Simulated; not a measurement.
# P_O (0) in a 80-atom cell of Al2O3 (R-3c), part 2 of 2

How does the lattice of Al2O3 (R-3c) respond to P_O at charge 0, and which states lie at the filling edge? The model is a cell of 80 host atoms with 1 O taken out and 1 P put in.

Plane-wave PAW DFT, PBEsol; relaxation and single points of a defect supercell.

So far: The starting structure; Relaxing the atoms, PBEsol.

### 3. Levels and charges at this geometry

Level of this step: plane-wave PAW DFT, PBEsol; single point of a neutral defect supercell on the structure relaxed with PBEsol; PAW set soft_1.

Defect states can disperse in a cell of this size, so the energy is taken again at a 2×2×2 shifted mesh, on the relaxed structure. This run also reports how far each state near the gap is spread, and the spin density at the nuclei.

The sampling is now a 2×2×2 shifted mesh.

q0_M1.point/input.yaml reads:

```yaml
crystal:
  checkpoint: "../q0_M1.relax.run"
  host: checkpoint
basis:
  ecutwfc: 420
  xc_grid: 2
hamiltonian:
  xc: pbesol
  pseudopotentials: { kind: paw, paw: { folder: soft_1 }, xc_functional: pbe }
kpoints:
  mp_grid: { grid: [2, 2, 2], shift: [0.5, 0.5, 0.5] }
magnetization:
  spin_polarized: true
  initial_magnetization: 1
  spin_locking: { lock_magnetization: hard }
scf:
  occupations: { method: fermi_dirac, width: 0.01 }
  max_iter: 100
output:
  forces: true
  eigenvalues: true
  charged_corrections:
    epsilon: [3.29, 3.29, 3.26]
    static_epsilon: [9.66, 9.66, 11.75]
    defect_position: [0.625, 0.277916, 0.472084]
  eigenstates: { localisation: true }
  populations: true
  efg: {}
  band_densities: [{ bands: [v1, v1] }, { bands: [c1, c1] }]
  write_density: true
  write_potential: true
  volumetric_format: npy
  elf: true
checkpoint:
  read: "../q0_M1.relax.run"
  write: "../q0_M1.point.run"
  compress: false
  write_wavefunctions: false
  write_every: 100000
```

Command:

```console
dft run input.yaml --threads 4 --pin off --max-ram 7536MiB --backend cpu --events-out ev --progress --plain --runs-dir out
```

Numbers of over 12 decimals in the logs are rounded to 6 here.

The log of the run:

```text
[...]
crystal.checkpoint: the structure is that of <dir>, a `relax` run, at its step 6: its result, under pbesol at a charge of 0 e; 80 atoms read, 0 with a starting moment; crystal.structure_sha256 for this input is
[...]
Crystal: 80 atoms, lattice volume = 684.717 Å³
Basis set: ecut = 420 eV, 13355 PW (Γ), exchange–correlation on 144×144×144 points (8 copies of the dense FFT grid, shifted against one another)
Bands: 272, of which v1, the nominal top of the filled ones, is band 192 counted from 1 (191 counted from 0)
Symmetry: 1 space group operations
[...]
k-points: 4 of 8 (time reversal used)
[...]
Stability of the state it starts from, as read at its close in the collinear treatment: not read negative (Ritz values of 1 − χ₀K, real part plus size of imaginary part, from 1.0 to 1.6, by its mixing steps under no symmetry); [...]
Starting moments: Σ|m| = 1 μB on 80 of 80 sites; this step starts from the density that it was given
[...]
iter 1 solved again at ethr=3.06e-7 eV; its pass at ethr=3.10e-3 eV (dr2=1.17e-3 eV) is discarded
[...]
SCF iter   6: F=-44002.241255 eV  HF=-44002.241255 eV  |F-HF|=1.38e-8  |Δ(HF+E_count)|=   1.44e-9  Δρ=1.40e-6 (↑1.40e-6 ↓1.36e-6)  dr2=4.06e-8  dr2_m=3.17e-10  M=1.000 μB ∫|m|=1.077 μB  ethr=2.61e-11  ⟨swp⟩=17.6  Hψ=16523  notcnv=0
SCF 1 converged in 6 iterations: F = -44002.241255 eV  dr2 = 4.06e-8
[...]
SCF converged after 6 iterations
[...]
Magnetization: 1.0000 μB (192.0000 up, 191.0000 down)
Absolute magnetization: 1.0797 μB (∫|ρ↑−ρ↓|, with the PAW one-centre terms)
[...]
Per-site moments (μB) at R_I (Å): [(3.991962841403672e-5, 0.756583), (-0.000960511, 0.736212), (1.3828015537800086e-5, 0.765242), [... 77 left out ...]
Free energy (F): -44002.241255 eV
[...]
Internal energy: -44002.241255 eV  (E = F + TS)
E sigma→0 (E₀):  -44002.241255 eV
Fermi energy:    10.330839 (↑ 11.998952, ↓ 10.272977) eV
[...]
--- Forces (eV/Å), atoms counted from 1 ---
  atom   1  Al    -0.00353401     0.00052111     0.00062097
  atom   2  Al    -0.02016834    -0.00777303     0.00360325
  [... 13 atoms left out ...]
  atom  16  O      0.01288610     0.00936951    -0.00191213
  [... 24 atoms left out ...]
  atom  41  Al     0.01801778     0.01485054    -0.00601747
  [... 3 atoms left out ...]
  atom  45  O     -0.00171244    -0.00286888    -0.00030872
  [... 3 atoms left out ...]
  atom  49  P     -0.01260848     0.02414799    -0.00023543
  [... 3 atoms left out ...]
  atom  53  Al     0.00895671    -0.01570520    -0.00426381
  atom  54  Al     0.00774571    -0.01437139     0.00488511
  [... 2 atoms left out ...]
  atom  57  O      0.00173669    -0.00166988     0.00223182
  atom  58  O     -0.01797298     0.00859748    -0.01035994
  [... 21 atoms left out ...]
  atom  80  O     -0.01575260    -0.00445835     0.00093699
  max |Σ_I F_I| component: 1.45e-6 eV/Å
--- PAW observables at the nuclei: V_zz in 10²¹ V/m², potentials from the cell's mean, atoms counted from 1 ---
  [... 2 lines on atoms farther from the defect left out ...]
  atom   2  Al V_zz =    -4.712303   η = 0.3001   by run symmetry: allowed
            electrostatic potential = -1232.717499 V   contact ρ = 10083.628386 e/Å³   contact ρ_s (e/Å³): all electrons -0.114799, valence -0.116055
  [... 26 lines on atoms farther from the defect left out ...]
  atom  16  O  V_zz =    +3.455669   η = 0.5899   by run symmetry: allowed
[...]
atom  41  Al V_zz =    -4.709960   η = 0.2989   by run symmetry: allowed
[...]
atom  45  O  V_zz =    -3.191126   η = 0.5963   by run symmetry: allowed
[...]
atom  49  P  V_zz =   +19.172993   η = 0.0450   by run symmetry: allowed
[...]
atom  53  Al V_zz =    -2.969564   η = 0.2737   by run symmetry: allowed
[...]
atom  54  Al V_zz =    -2.963563   η = 0.2754   by run symmetry: allowed
[...]
atom  57  O  V_zz =    -3.191976   η = 0.5966   by run symmetry: allowed
[...]
atom  58  O  V_zz =    -3.474864   η = 0.7616   by run symmetry: allowed
[...]
atom  80  O  V_zz =    +3.457633   η = 0.5887   by run symmetry: allowed
[...]
--- Band table (eV; the first three rows and the last of 8) ---
[...]
[... further k-points left out ...]
--- Löwdin populations: 80 sites ---
  site symbol       q [e]    m [muB]
     0     Al      1.7405    -0.0003
     1     Al      1.9012    -0.0024
  [... 13 atoms left out ...]
    15      O      6.7802     0.0020
  [... 24 atoms left out ...]
    40     Al      1.9012    -0.0024
  [... 3 atoms left out ...]
    44      O      6.7551     0.0546
  [... 3 atoms left out ...]
    48      P      5.2143     0.6862
  [... 3 atoms left out ...]
    52     Al      1.8457     0.0273
    53     Al      1.8456     0.0274
  [... 2 atoms left out ...]
    56      O      6.7551     0.0548
    57      O      6.7771     0.0113
  [... 21 atoms left out ...]
    79      O      6.7802     0.0020
  spilling = 0.008033 (of n_electrons = 383.000000)
--- Band densities, each state counted as filled ---
  window                                       electrons  max residual (eV)  cut levels
  bands: [v1, v1]                    1.000000 + 1.000000             2.7e-4           0
  bands: [c1, c1]                    1.000000 + 1.000000             1.8e-4           0
```

It took 3.9 min on 4 threads of Arm Neoverse N1, shared host; peak memory 3.9 GiB; 14 min of CPU time.

In the SCF lines HF is the Harris–Foulkes energy and dr2 the Hartree energy of the density residual, in eV; the loop may stop once dr2 is under the threshold and the program's other checks hold. Hψ counts applications of the Hamiltonian.

Under PBEsol at a 2×2×2 shifted mesh the largest force component on this structure is 0.02 eV/Å.

From eigenstates.tsv, first k-point; energies on the run's zero. The participation number counts the atoms that a state is spread over, of 80; bands count from 0.

```csv
spin,band,energy (eV),occupation,participation,largest share on,share
down,185,7.411,1.00,37.9,O47,0.05
down,186,7.495,1.00,27.6,O58,0.08
down,187,7.532,1.00,41.1,O18,0.04
down,188,7.578,1.00,39.2,O80,0.06
down,189,9.300,1.00,5.6,P49,0.39
down,190,9.761,1.00,5.0,P49,0.42
down,191,10.806,0.00,3.5,P49,0.52
down,192,14.128,0.00,78.3,O38,0.02
down,193,15.549,0.00,77.3,O38,0.02
down,194,16.086,0.00,18.1,P49,0.15
down,195,16.262,0.00,23.5,P49,0.14
up,186,7.483,1.00,27.2,O18,0.08
up,187,7.526,1.00,41.2,O18,0.04
up,188,7.569,1.00,39.0,O80,0.07
up,189,9.133,1.00,5.8,P49,0.38
up,190,9.556,1.00,5.2,P49,0.41
up,191,9.873,1.00,3.6,P49,0.51
up,192,14.117,0.00,78.3,O38,0.02
up,193,15.531,0.00,77.1,O38,0.02
up,194,15.949,0.00,15.6,P49,0.17
up,195,16.163,0.00,21.1,P49,0.15
up,196,16.326,0.00,37.6,P49,0.10
```

Under PBEsol at the first k-point of a 2×2×2 shifted mesh, the highest filled state is spin up, spread over 4 of 80 atoms, and the lowest empty one, 0.93 eV above it, is spin down, spread over 4 of 80 atoms.

Löwdin populations of the atoms near the centre, and their excess over far atoms of the same element, which can also hold differences between inequivalent host sites (the log counts sites from 0):

```csv
atom,distance from the centre (Å),electrons,excess
P49,0.18,5.214,-
Al53,2.10,1.846,0.102
Al54,2.10,1.846,0.102
Al41,2.19,1.901,0.158
Al2,2.20,1.901,0.158
O80,2.62,6.780,0.005
O16,2.62,6.780,0.005
O45,2.70,6.755,-0.020
```

The largest moments in the atoms' spheres: P49 0.28, O57 0.05, O45 0.05, O47 0.02, O65 0.02, O46 0.01 μB.

Isotropic hyperfine couplings from the contact spin densities (Fermi contact term with core polarisation, no dipolar part), the largest:

```csv
atom,isotope,distance from the centre (Å),contact spin density (e/Å³),A (MHz)
P49,31P,0.18,0.340,91.1
Al54,27Al,2.10,0.342,59.0
Al53,27Al,2.10,0.340,58.7
O57,17O,2.71,0.440,-39.5
O45,17O,2.70,0.439,-39.4
Al2,27Al,2.20,-0.115,-19.8
Al41,27Al,2.19,-0.115,-19.8
Al12,27Al,4.68,0.0804,13.9
Al61,27Al,4.68,0.0803,13.9
O47,17O,2.83,0.0973,-8.7
```

Spin density in the ac plane at fractional y = 0.278, through the centre, with atoms of Al and O and P within 0.45 Å of it.

Ten even steps from '_' (-0.01 e/Å³) to '@' (0.19 e/Å³), each cell a mean:
```
__________________________________________________________
__________________________________________________________
__________________________________________________________
__________________________________________________________
__________________________________________________________
__________________________________________________________
__________________________________________________________
__________________________________________________________
______________________________........____________________
______________________________::--++==::..________________
________________________________--##%%++::________________
__________________________________--**##==..______________
______________________________..::::..::::..______________
______________________________..==####==..________________
________________________________::++@@@@**::______________
__________________________________..==****--..____________
____________________________________..::::::....__________
__________________________________________....____________
__________________________________________________________
__________________________________________________________
__________________________________________________________
__________________________________________________________
__________________________________________________________
__________________________________________________________
```
Columns run along a (10.3 Å), rows up along c (10.3 Å). Atoms in or near the plane, at fractional coordinates: Al at (0.32, 0.32), O at (0.38, 0.03), O at (0.12, 0.47), Al at (0.33, 0.82), O at (0.36, 0.53), O at (0.13, 0.97), Al at (0.86, 0.29), O at (0.87, 0.03), P at (0.62, 0.45), Al at (0.82, 0.83), O at (0.89, 0.53), O at (0.63, 0.97).

Electrostatic potential energy in the ac plane at fractional y = 0.278, through the centre, with atoms of Al and O and P within 0.45 Å of it. With pseudopotentials it is smooth inside the atoms' cores, unlike the true potential.

Values in eV, 13 rows by 16 columns, each cell a mean:
```
  8 -11 -26  -3   3  -1  -5   7   8 -11 -26  -3   2  -2  -3   7
 11  12   6   5  -4   0   1  10  11  12   6   5  -4   1   0  10
  9  11  13  13   4   1  -4   4   9  10  13  13   4  -1  -5   5
  7   3   7  12  13   8   3   7   8   4   8  12  13   9   5   8
 10   1  -3   6  13  13  13  12  11   6   1   6  12  13  13  12
 10   2   3   6   5  -1  11  12   6  -2   3   7   9  -2   6  10
  6 -22 -20   5   6 -15  -5  11   2 -25 -23   1  10  -6 -14   6
 10   4 -13  -3  -4  -1   5  11  11  -6 -24 -15   4   1   4   9
 11  13  13  10  -1   6  -3   8  12  12   8   6   4  -2  -2   3
  6   5  12  13   9   1  -3   5   8   8  11  13  12   3  -2  -3
  8   3   2  10  13  12  10  10   9   0   0   9  13  13   9   7
 11   7   0   3  11  11  12  12  12   6  -2   3  10  10  12  12
  7 -14  -4   7   7 -14  -3   8   6 -15  -5   8   5 -18  -4   8
```
Columns run along a (10.3 Å; values clipped at the 3rd and 97th percentile), rows up along c (10.3 Å). Atoms in or near the plane, at fractional coordinates: Al at (0.32, 0.32), O at (0.38, 0.03), O at (0.12, 0.47), Al at (0.33, 0.82), O at (0.36, 0.53), O at (0.13, 0.97), Al at (0.86, 0.29), O at (0.87, 0.03), P at (0.62, 0.45), Al at (0.82, 0.83), O at (0.89, 0.53), O at (0.63, 0.97).

ELF in the ac plane at fractional y = 0.278, through the centre, with atoms of Al and O and P within 0.45 Å of it. It is the smooth field of the valence electrons, not physical close to the nuclei.

Ten even steps from '0' (0.01) to '9' (0.93), each cell a mean:
```
26855862378885147647842688873
12677885147774114777872267752
00257886102431001368884013311
33102454100011232113552000011
56530011000012466510010001113
57873000001212478862000012222
26886100001221147885100001221
02565200000000013675100000010
01121113320000122332112310000
24441036764101356763125764200
47886226888622677898425888631
47778623788852586458732688862
26845852488873377202873378874
12687884158762147611797347763
00147886103421013666899613421
22102454000011121246899600011
56631001000012455312466400002
57874100001222468741011111212
25887300001221147873000001231
12577310000011014663100000111
01123212220000001221123310000
13432014665200134431147764100
47886214788741268874137888621
47878722688873268778414888851
```
Columns run along a (10.3 Å), rows up along c (10.3 Å). Atoms in or near the plane, at fractional coordinates: Al at (0.32, 0.32), O at (0.38, 0.03), O at (0.12, 0.47), Al at (0.33, 0.82), O at (0.36, 0.53), O at (0.13, 0.97), Al at (0.86, 0.29), O at (0.87, 0.03), P at (0.62, 0.45), Al at (0.82, 0.83), O at (0.89, 0.53), O at (0.63, 0.97).

### 4. Summary of results

| Property | Result |
| --- | --- |
| charge | 0 |
| total moment | 1.00 μB, locked in the input |
| energy gained in the first finished relaxation of this state as set up | 6.07 eV, from the randomly displaced start |
| largest displacement from the ideal sites | 0.33 Å |
| neighbours of P49 | Al 2.11, Al 2.11, Al 2.23, Al 2.24, O 2.73, O 2.73, O 2.76, O 2.76, O 2.77, O 2.77, O 2.78, O 2.78 Å |
| move of P49 off its site | 0.18 Å |
| highest filled state at the first k-point | spin up, spread over 4 of 80 atoms |
| lowest empty state at the first k-point | 0.93 eV above it, spin down, spread over 4 of 80 atoms |
| largest contact hyperfine coupling | 91 MHz (31P, P49) |

**Reading.** At charge 0 the cell relaxes by 6.07 eV from its start (a figure that depends in part on that start) in its first finished relaxation; after the last one (PBEsol) atoms stand up to 0.33 Å from the ideal sites; at the first k-point the highest filled state is spread over 4 of 80 atoms and the lowest empty one lies 0.93 eV above it. place-levels (PBEsol) holds charge 0 at 1 μB, and puts (+1/0) at 2.62 eV and (0/−1) at 3.28 eV above the valence top, with a gap of 6.04 eV. The energy fell by 6.069 eV from the randomly displaced start; against the sites as typed, Al2 ends farthest off, by 0.33 Å, once the mean shift is taken out. Keep in mind: PBEsol makes the gap too small and tends to spread out bound carriers.

[Logs are printed without paths, hosts, clocks, repeated set-up lines and the standing remarks that a program may print on its own settings, such as how far it seeks lower states.]

[Hosts, paths, dates, database ids (printed as entryN), source tags and the programs' standing remarks are cut or masked in the printed files.]

[A defect's name tells the site on which it was built; relaxed atoms can leave that site.]

[For some hosts the program warned that the k-mesh of the response run may be too coarse for force constants and the static dielectric constant; such warnings are not shown here.]
